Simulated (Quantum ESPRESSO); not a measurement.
# Magnetic state of GdCu from several starts, part 2 of 3

Does GdCu prefer parallel or opposed moments, or none?

Quantum ESPRESSO 7.5; PBE with U = 7.5 eV on Gd f (atomic projectors); plane waves with SSSP 1.3 efficiency PBE potentials, no spin-orbit coupling.

So far, absolute magnetization (μB): step 2 (start 1: ferro +) 7.45.

### 3. Start 2: antiferro q=(0,1/2,1/2) +−

This order needs a doubled cell of 4 atoms. The wavevector q is in fractions of the reciprocal vectors of the crystal's primitive cell, as the cells of these inputs are built from it; moments change sign between cells as cos(2π q·R).

pw.in reads:

```
&CONTROL
  calculation = 'scf'
  prefix = 'pwscf'
  outdir = './tmp'
  pseudo_dir = './pseudo'
  disk_io = 'nowf'
/
&SYSTEM
  ibrav = 0
  celldm(1) = 8
  nat = 4
  ntyp = 3
  ecutwfc = 55
  ecutrho = 440
  nbnd = 38
  occupations = 'smearing'
  smearing = 'fd'
  degauss = 0.00999582
  nspin = 2
  starting_magnetization(1) = 0.3889
  starting_magnetization(2) = -0.3889
  starting_magnetization(3) = 0
/
&ELECTRONS
  conv_thr = 8d-09
  electron_maxstep = 150
  mixing_beta = 0.3
/
ATOMIC_SPECIES
Gd1   157.2500 Gd.paw.z_18.atompaw.wentzcovitch.v1.2.upf
Gd2   157.2500 Gd.paw.z_18.atompaw.wentzcovitch.v1.2.upf
Cu     63.5460 Cu.paw.z_11.ld1.psl.v1.0.0-low.upf
CELL_PARAMETERS alat
   0.8272276110549    0.0000000000000    0.0000000000000
   0.0000000000000    1.6544552221099    0.0000000000000
   0.0000000000000    0.8272276110549    0.8272276110549
ATOMIC_POSITIONS crystal
Gd1     0.5000000000    0.0000000000    0.5000000000
Gd2     0.5000000000    0.5000000000    0.5000000000
Cu      0.0000000000    0.0000000000    0.0000000000
Cu      0.0000000000    0.5000000000    0.0000000000
K_POINTS automatic
8 4 8 0 0 0
HUBBARD {atomic}
U Gd1-4f 7.5000
U Gd2-4f 7.5000
```

Launch:

```console
> OMP_NUM_THREADS=1 mpirun -n 4 pw.x -nk 4 -in pw.in > pw.out
```

Output:

```text
[banner, memory and clock lines left out]
Program PWSCF v.7.5 starts

     file Gd.paw.z_18.atompaw.wentzcovitch.v1.2.upf: wavefunction(s)  6S 0P 5D 0D 4F 0F renormalized
     file Gd.paw.z_18.atompaw.wentzcovitch.v1.2.upf: wavefunction(s)  6S 0P 5D 0D 4F 0F renormalized
     file Cu.paw.z_11.ld1.psl.v1.0.0-low.upf: wavefunction(s)  4S 3D renormalized
     Message from routine setup:
     using ibrav=0 with symmetry is DISCOURAGED, use correct ibrav instead

     bravais-lattice index     =            0
     lattice parameter (alat)  =       8.0000  a.u.
     unit-cell volume          =     579.6623 (a.u.)^3
     number of atoms/cell      =            4
     number of atomic types    =            3
     number of electrons       =        58.00
     number of Kohn-Sham states=           38
     kinetic-energy cutoff     =      55.0000  Ry
     charge density cutoff     =     440.0000  Ry
     scf convergence threshold =      8.0E-09
     mixing beta               =       0.3000
     number of iterations used =            8  plain     mixing
     Exchange-correlation= SLA  PW   PBX  PBC
                           (   1   4   3   4   0   0   0)
     Hubbard projectors: atomic
     Hubbard parameters of DFT+U (Dudarev formulation) in eV:
     U(Gd1-4f) =  7.5000
     U(Gd2-4f) =  7.5000

     Internal variables: lda_plus_u =T, lda_plus_u_kind = 0

     Internal variables: orbital_resolved =F, hub_pot_fix =F, apply_U = F

     celldm(1)=   8.000000  celldm(2)=   0.000000  celldm(3)=   0.000000
     celldm(4)=   0.000000  celldm(5)=   0.000000  celldm(6)=   0.000000

     crystal axes: (cart. coord. in units of alat)
               a(1) = (   0.827228   0.000000   0.000000 )
               a(2) = (   0.000000   1.654455   0.000000 )
               a(3) = (   0.000000   0.827228   0.827228 )

     reciprocal axes: (cart. coord. in units 2 pi/alat)
               b(1) = (  1.208857  0.000000  0.000000 )
               b(2) = (  0.000000  0.604429 -0.604429 )
               b(3) = (  0.000000  0.000000  1.208857 )

     PseudoPot. # 1 for Gd read from file:
     Gd.paw.z_18.atompaw.wentzcovitch.v1.2.upf
     Pseudo is Projector augmented-wave + core cor, Zval = 18.0

     PseudoPot. # 2 for Gd read from file:
     Gd.paw.z_18.atompaw.wentzcovitch.v1.2.upf
     Pseudo is Projector augmented-wave + core cor, Zval = 18.0

     PseudoPot. # 3 for Cu read from file:
     Cu.paw.z_11.ld1.psl.v1.0.0-low.upf
     Pseudo is Projector augmented-wave + core cor, Zval = 11.0

     atomic species   valence    mass     pseudopotential
     Gd1              18.00   157.25000     Gd( 1.00)
     Gd2              18.00   157.25000     Gd( 1.00)
     Cu               11.00    63.54600     Cu( 1.00)

     Starting magnetic structure
     atomic species   magnetization
     Gd1             0.389
     Gd2            -0.389
     Cu              0.000

     16 Sym. Ops., with inversion, found ( 8 have fractional translation)

   Cartesian axes

     site n.     atom                  positions (alat units)
         1        Gd1    tau(   1) = (   0.4136138   0.4136138   0.4136138  )
         2        Gd2    tau(   2) = (   0.4136138   1.2408414   0.4136138  )
         3        Cu     tau(   3) = (   0.0000000   0.0000000   0.0000000  )
         4        Cu     tau(   4) = (   0.0000000   0.8272276   0.0000000  )

     number of k points=    45  Fermi-Dirac smearing, width (Ry)=  0.0100
                       cart. coord. in units 2pi/alat
        k(    1) = (   0.0000000   0.0000000   0.0000000), wk =   0.0039062
        k(    2) = (   0.0000000   0.0000000   0.1511071), wk =   0.0156250
        k(    3) = (   0.0000000   0.0000000   0.3022143), wk =   0.0156250
        k(    4) = (   0.0000000   0.0000000   0.4533214), wk =   0.0156250
        k(    5) = (   0.0000000   0.0000000  -0.6044286), wk =   0.0039062
        [... 40 further k-points ...]

     Dense  grid:    90353 G-vectors     FFT dimensions: (  45,  90,  64)

     Smooth grid:    31931 G-vectors     FFT dimensions: (  32,  64,  45)

     Generating pointlists ...
     new r_m :   0.2955 (alat units)  2.3641 (a.u.) for type    1
     new r_m :   0.2955 (alat units)  2.3641 (a.u.) for type    2
     new r_m :   0.2955 (alat units)  2.3641 (a.u.) for type    3

     Initial potential from superposition of free atoms

     starting charge      57.9892, renormalised to      58.0000

     STARTING HUBBARD OCCUPATIONS:

     =================== HUBBARD OCCUPATIONS ===================
     ------------------------ ATOM    1 ------------------------
     Tr[ns(  1)] (up, down, total) =   7.00000  0.00000  7.00000
     Atomic magnetic moment for atom   1 =   7.00000
     [... lines left out ...]
     ------------------------ ATOM    2 ------------------------
     Tr[ns(  2)] (up, down, total) =   0.00000  7.00000  7.00000
     Atomic magnetic moment for atom   2 =  -7.00000
     [... lines left out ...]
     Number of occupied Hubbard levels =   14.0000

     Atomic wfc used for Hubbard projectors are NOT orthogonalized

     Starting wfcs are   82 randomized atomic wfcs
     Checking if some PAW data can be deallocated...

     Self-consistent Calculation

     iteration #  1     ecut=    55.00 Ry     beta= 0.30
     Davidson diagonalization with overlap
     ethr =  1.00E-02,  avg # of iterations =  2.0

     =================== HUBBARD OCCUPATIONS ===================
     ------------------------ ATOM    1 ------------------------
     Tr[ns(  1)] (up, down, total) =   7.00140  0.02031  7.02171
     Atomic magnetic moment for atom   1 =   6.98109
     [... lines left out ...]
     ------------------------ ATOM    2 ------------------------
     Tr[ns(  2)] (up, down, total) =   0.01939  7.00113  7.02051
     Atomic magnetic moment for atom   2 =  -6.98174
     [... lines left out ...]
     Number of occupied Hubbard levels =   14.0422

     total energy              =   -1793.94934022 Ry
     estimated scf accuracy    <       0.58451334 Ry

     total magnetization       =     0.02 Bohr mag/cell
     absolute magnetization    =    15.44 Bohr mag/cell

     iteration #  2     ecut=    55.00 Ry     beta= 0.30
     Davidson diagonalization with overlap
     ethr =  1.01E-03,  avg # of iterations =  2.0

     total energy              =   -1794.10943409 Ry
     estimated scf accuracy    <       0.28376521 Ry

     total magnetization       =    -0.01 Bohr mag/cell
     absolute magnetization    =    15.32 Bohr mag/cell

     [... further iterations left out ...]

     iteration # 13     ecut=    55.00 Ry     beta= 0.30
     Davidson diagonalization with overlap
     ethr =  4.49E-11,  avg # of iterations =  6.2

     total energy              =   -1794.23838973 Ry
     estimated scf accuracy    <       0.00000003 Ry

     total magnetization       =     0.00 Bohr mag/cell
     absolute magnetization    =    14.93 Bohr mag/cell

     iteration # 14     ecut=    55.00 Ry     beta= 0.30
     Davidson diagonalization with overlap
     ethr =  4.49E-11,  avg # of iterations =  4.7

     Magnetic moment per site  (integrated on atomic sphere of radius R)
     atom   1 (R=0.296)  charge= 15.6159  magn=  7.1814
     atom   2 (R=0.296)  charge= 15.6159  magn= -7.1814
     atom   3 (R=0.296)  charge= 10.5896  magn=  0.0000
     atom   4 (R=0.296)  charge= 10.5896  magn= -0.0000

     End of self-consistent calculation

     =================== HUBBARD OCCUPATIONS ===================
     ------------------------ ATOM    1 ------------------------
     Tr[ns(  1)] (up, down, total) =   7.00307  0.01627  7.01935
     Atomic magnetic moment for atom   1 =   6.98680
     [... lines left out ...]
     ------------------------ ATOM    2 ------------------------
     Tr[ns(  2)] (up, down, total) =   0.01627  7.00307  7.01935
     Atomic magnetic moment for atom   2 =  -6.98680
     [... lines left out ...]
     Number of occupied Hubbard levels =   14.0387

     [... lines left out ...]
     the Fermi energy is    13.0942 ev

!    total energy              =   -1794.23838977 Ry
     total all-electron energy =     -7987.997922 Ry
     estimated scf accuracy    <          6.8E-09 Ry
     smearing contrib. (-TS)   =      -0.01228151 Ry
     internal energy E=F+TS    =   -1794.22610825 Ry

     The total energy is F=E-TS. E is the sum of the following terms:
     one-electron contribution =    -253.93722417 Ry
     hartree contribution      =     184.55448022 Ry
     xc contribution           =    -136.38395295 Ry
     ewald contribution        =    -477.54813832 Ry
     Hubbard energy            =       0.00725009 Ry
     one-center paw contrib.   =   -1110.91852313 Ry

     total magnetization       =    -0.00 Bohr mag/cell
     absolute magnetization    =    14.93 Bohr mag/cell

     convergence has been achieved in  14 iterations
```

Wall time 2 min (4 MPI ranks of Intel Xeon Platinum 8488C (Sapphire Rapids), shared host); peak memory 1.6 GiB.

Spin moment in the atom's sphere by atom:

```
atom  spin moment in the atom's sphere (μB)
 Gd1                                   7.18
 Gd2                                  -7.18
 Cu3                                   0.00
 Cu4                                   0.00
```

This step gave:

```yaml
smearing_term_ts: 0.1671 eV
magnetization: 0 μB
absolute_magnetization: 14.93 μB
final_state: antiferromagnetic
```

### 4. Run 3 (antiferro q=(1/2,1/2,1/2) +−)

The cell is doubled to 4 atoms to hold this order.

pw.in, as its differences from that of step 3:

```diff
@@ -33,12 +33,12 @@
 CELL_PARAMETERS alat
-   0.8272276110549    0.0000000000000    0.0000000000000
-   0.0000000000000    1.6544552221099    0.0000000000000
-   0.0000000000000    0.8272276110549    0.8272276110549
+   1.6544552221099    0.0000000000000    0.0000000000000
+   0.8272276110549    0.8272276110549    0.0000000000000
+   0.8272276110549    0.0000000000000    0.8272276110549
 ATOMIC_POSITIONS crystal
-Gd1     0.5000000000    0.0000000000    0.5000000000
-Gd2     0.5000000000    0.5000000000    0.5000000000
+Gd1     0.7500000000    0.5000000000    0.5000000000
+Gd2     0.2500000000    0.5000000000    0.5000000000
 Cu      0.0000000000    0.0000000000    0.0000000000
-Cu      0.0000000000    0.5000000000    0.0000000000
+Cu      0.5000000000    0.0000000000    0.0000000000
 K_POINTS automatic
-8 4 8 0 0 0
+4 8 8 0 0 0
 HUBBARD {atomic}
```

Output:

```text
     [... lines left out ...]
Program PWSCF v.7.5 starts
     [... lines left out ...]
     number of atoms/cell      =            4
     [... lines left out ...]
     number of electrons       =        58.00
     number of Kohn-Sham states=           38
     kinetic-energy cutoff     =      55.0000  Ry
     charge density cutoff     =     440.0000  Ry
     scf convergence threshold =      8.0E-09
     [... lines left out ...]
     48 Sym. Ops., with inversion, found (24 have fractional translation)
     [... lines left out ...]
     number of k points=    19  Fermi-Dirac smearing, width (Ry)=  0.0100
     [... lines left out ...]
     iteration # 14     ecut=    55.00 Ry     beta= 0.30
     [... lines left out ...]
     Magnetic moment per site  (integrated on atomic sphere of radius R)
     atom   1 (R=0.296)  charge= 15.6116  magn=  7.1086
     atom   2 (R=0.296)  charge= 15.6116  magn= -7.1086
     atom   3 (R=0.296)  charge= 10.5911  magn= -0.0000
     atom   4 (R=0.296)  charge= 10.5911  magn= -0.0000
     [... lines left out ...]
     Tr[ns(  1)] (up, down, total) =   7.00309  0.01654  7.01963
     [... lines left out ...]
     Tr[ns(  2)] (up, down, total) =   0.01654  7.00309  7.01963
     [... lines left out ...]
     the Fermi energy is    13.1112 ev
!    total energy              =   -1794.23429380 Ry
     [... lines left out ...]
     estimated scf accuracy    <          3.3E-10 Ry
     smearing contrib. (-TS)   =      -0.01267630 Ry
     [... lines left out ...]
     total magnetization       =    -0.00 Bohr mag/cell
     absolute magnetization    =    14.50 Bohr mag/cell
     convergence has been achieved in  14 iterations
```

Wall time 90 s (4 MPI ranks); peak memory 1.5 GiB; 6 min of CPU time.

Spin moment in the atom's sphere by atom:

```
atom  spin moment in the atom's sphere (μB)
 Gd1                                   7.11
 Gd2                                  -7.11
 Cu3                                   0.00
 Cu4                                   0.00
```

Read from the output:

```
smearing term TS       : 0.1725 eV
magnetization          : 0 μB
absolute magnetization : 14.50 μB
final state            : antiferromagnetic
```

### 5. Run 4 (antiferro q=(0,0,1/2) +−)

The cell is doubled to 4 atoms to hold this order.

pw.in, as its differences from that of step 4:

```diff
@@ -33,12 +33,12 @@
 CELL_PARAMETERS alat
-   1.6544552221099    0.0000000000000    0.0000000000000
-   0.8272276110549    0.8272276110549    0.0000000000000
-   0.8272276110549    0.0000000000000    0.8272276110549
+   0.8272276110549    0.0000000000000    0.0000000000000
+   0.0000000000000    0.8272276110549    0.0000000000000
+   0.0000000000000    0.0000000000000    1.6544552221099
 ATOMIC_POSITIONS crystal
-Gd1     0.7500000000    0.5000000000    0.5000000000
-Gd2     0.2500000000    0.5000000000    0.5000000000
+Gd1     0.5000000000    0.5000000000    0.2500000000
+Gd2     0.5000000000    0.5000000000    0.7500000000
 Cu      0.0000000000    0.0000000000    0.0000000000
-Cu      0.5000000000    0.0000000000    0.0000000000
+Cu      0.0000000000    0.0000000000    0.5000000000
 K_POINTS automatic
-4 8 8 0 0 0
+8 8 4 0 0 0
 HUBBARD {atomic}
```

Output:

```text
     [... lines left out ...]
Program PWSCF v.7.5 starts
     [... lines left out ...]
     number of atoms/cell      =            4
     [... lines left out ...]
     number of electrons       =        58.00
     number of Kohn-Sham states=           38
     kinetic-energy cutoff     =      55.0000  Ry
     charge density cutoff     =     440.0000  Ry
     scf convergence threshold =      8.0E-09
     [... lines left out ...]
     16 Sym. Ops., with inversion, found ( 8 have fractional translation)
     [... lines left out ...]
     number of k points=    45  Fermi-Dirac smearing, width (Ry)=  0.0100
     [... lines left out ...]
     iteration # 15     ecut=    55.00 Ry     beta= 0.30
     [... lines left out ...]
     Magnetic moment per site  (integrated on atomic sphere of radius R)
     atom   1 (R=0.296)  charge= 15.6172  magn=  7.1590
     atom   2 (R=0.296)  charge= 15.6172  magn= -7.1590
     atom   3 (R=0.296)  charge= 10.5875  magn= -0.0000
     atom   4 (R=0.296)  charge= 10.5875  magn= -0.0000
     [... lines left out ...]
     Tr[ns(  1)] (up, down, total) =   7.00311  0.01558  7.01869
     [... lines left out ...]
     Tr[ns(  2)] (up, down, total) =   0.01558  7.00311  7.01869
     [... lines left out ...]
     the Fermi energy is    13.0684 ev
!    total energy              =   -1794.23675265 Ry
     [... lines left out ...]
     estimated scf accuracy    <          9.5E-10 Ry
     smearing contrib. (-TS)   =      -0.01320639 Ry
     [... lines left out ...]
     total magnetization       =     0.00 Bohr mag/cell
     absolute magnetization    =    14.79 Bohr mag/cell
     convergence has been achieved in  15 iterations
```

It took 1.9 min on 4 MPI ranks; peak memory 1.6 GiB.

Read from the output:

```
smearing term TS       : 0.1797 eV
magnetization          : 0 μB
absolute magnetization : 14.79 μB
final state            : antiferromagnetic
largest moment         : 7.159 μB
```

### 6. Run 5 (no spin polarisation)

pw.in reads:

```
&CONTROL
  calculation = 'scf'
  prefix = 'pwscf'
  outdir = './tmp'
  pseudo_dir = './pseudo'
  disk_io = 'nowf'
/
&SYSTEM
  ibrav = 0
  celldm(1) = 8
  nat = 2
  ntyp = 2
  ecutwfc = 55
  ecutrho = 440
  nbnd = 21
  occupations = 'smearing'
  smearing = 'fd'
  degauss = 0.00999582
/
&ELECTRONS
  conv_thr = 4d-09
  electron_maxstep = 150
  mixing_beta = 0.3
/
ATOMIC_SPECIES
Gd    157.2500 Gd.paw.z_18.atompaw.wentzcovitch.v1.2.upf
Cu     63.5460 Cu.paw.z_11.ld1.psl.v1.0.0-low.upf
CELL_PARAMETERS alat
   0.8272276110549    0.0000000000000    0.0000000000000
   0.0000000000000    0.8272276110549    0.0000000000000
   0.0000000000000    0.0000000000000    0.8272276110549
ATOMIC_POSITIONS crystal
Gd      0.5000000000    0.5000000000    0.5000000000
Cu      0.0000000000    0.0000000000    0.0000000000
K_POINTS automatic
8 8 8 0 0 0
HUBBARD {atomic}
U Gd-4f 7.5000
```

Output:

```text
     [... lines left out ...]
Program PWSCF v.7.5 starts
     [... lines left out ...]
     number of atoms/cell      =            2
     [... lines left out ...]
     number of electrons       =        29.00
     number of Kohn-Sham states=           21
     kinetic-energy cutoff     =      55.0000  Ry
     charge density cutoff     =     440.0000  Ry
     scf convergence threshold =      4.0E-09
     [... lines left out ...]
     48 Sym. Ops., with inversion, found
     [... lines left out ...]
     number of k points=    35  Fermi-Dirac smearing, width (Ry)=  0.0100
     [... lines left out ...]
     iteration # 60     ecut=    55.00 Ry     beta= 0.30
     [... lines left out ...]
     Tr[ns(  1)] =   7.88009
     [... lines left out ...]
     the Fermi energy is    12.6146 ev
!    total energy              =    -896.47849186 Ry
     [... lines left out ...]
     estimated scf accuracy    <          2.6E-09 Ry
     smearing contrib. (-TS)   =      -0.00698280 Ry
     [... lines left out ...]
     convergence has been achieved in  60 iterations
```

The job ended after 54 s (4 MPI ranks; peak memory 0.85 GiB; 3.6 min of CPU time).

Read from the output:

| Quantity | Value |
| --- | --- |
| smearing term TS | 0.09501 eV |
| final state | non-magnetic (no spin polarisation) |

### 7. A faulty input

One input was spoiled on purpose, to see how the program answers.

pw.in reads:

```
&CONTROL
  calculation = 'scf'
  prefix = 'pwscf'
  outdir = './tmp'
  pseudo_dir = './pseudo'
  disk_io = 'nowf'
/
&SYSTEM
  ibrav = 0
  nat = 2
  ntyp = 2
  ecutwfc = 55
  ecutrho = 440
  nbnd = 25
  occupations = 'smearing'
  smearing = 'fd'
  degauss = 0.00999582
  nspin = 2
  noncolin = .true.
  starting_magnetization(1) = 0.3889
  starting_magnetization(2) = 0
/
&ELECTRONS
  conv_thr = 4d-09
  electron_maxstep = 50
  mixing_beta = 0.3
/
ATOMIC_SPECIES
Gd    157.2500 Gd.paw.z_18.atompaw.wentzcovitch.v1.2.upf
Cu     63.5460 Cu.paw.z_11.ld1.psl.v1.0.0-low.upf
CELL_PARAMETERS angstrom
   3.5020000000    0.0000000000    0.0000000000
   0.0000000000    3.5020000000    0.0000000000
   0.0000000000    0.0000000000    3.5020000000
ATOMIC_POSITIONS crystal
Gd      0.5000000000    0.5000000000    0.5000000000
Cu      0.0000000000    0.0000000000    0.0000000000
K_POINTS automatic
8 8 8 0 0 0
HUBBARD {atomic}
U Gd-4f 7.5000
```

Output:

```text
     [... lines left out ...]
Program PWSCF v.7.5 starts
     Error in routine iosys (1):
     noncolin .and. nspin==2 are conflicting flags
 %%%%%%%%%%%%%%%%%%%%%%%%%%%%%%%%%%%%%%%%%%%%%%%%%%%%%%%%%%%%%%%%%%%%%%%%%%%%%%
     stopping ...
```

It took 0.67 s on 4 MPI ranks; peak memory 0.06 GiB.

The input was rejected at the start.

The program's message: “iosys (1): noncolin .and. nspin==2 are conflicting flags”

The fault put into the input: nspin and noncolin together.

(Continued in part 3 of 3.)

[Logs and program files are shortened in this print: banners, set-up blocks, solver, clock and traceback lines can be left out without a mark of their own.]

[Logs are printed without paths, hosts, clocks, repeated set-up lines and the standing remarks that a program may print on its own settings, such as how far it seeks lower states.]

[Hosts, paths, dates, database ids (printed as entryN), source tags and the programs' standing remarks are cut or masked in the printed files.]

[Where a cell is said to come from a database of computed structures, the database is the Materials Project.]
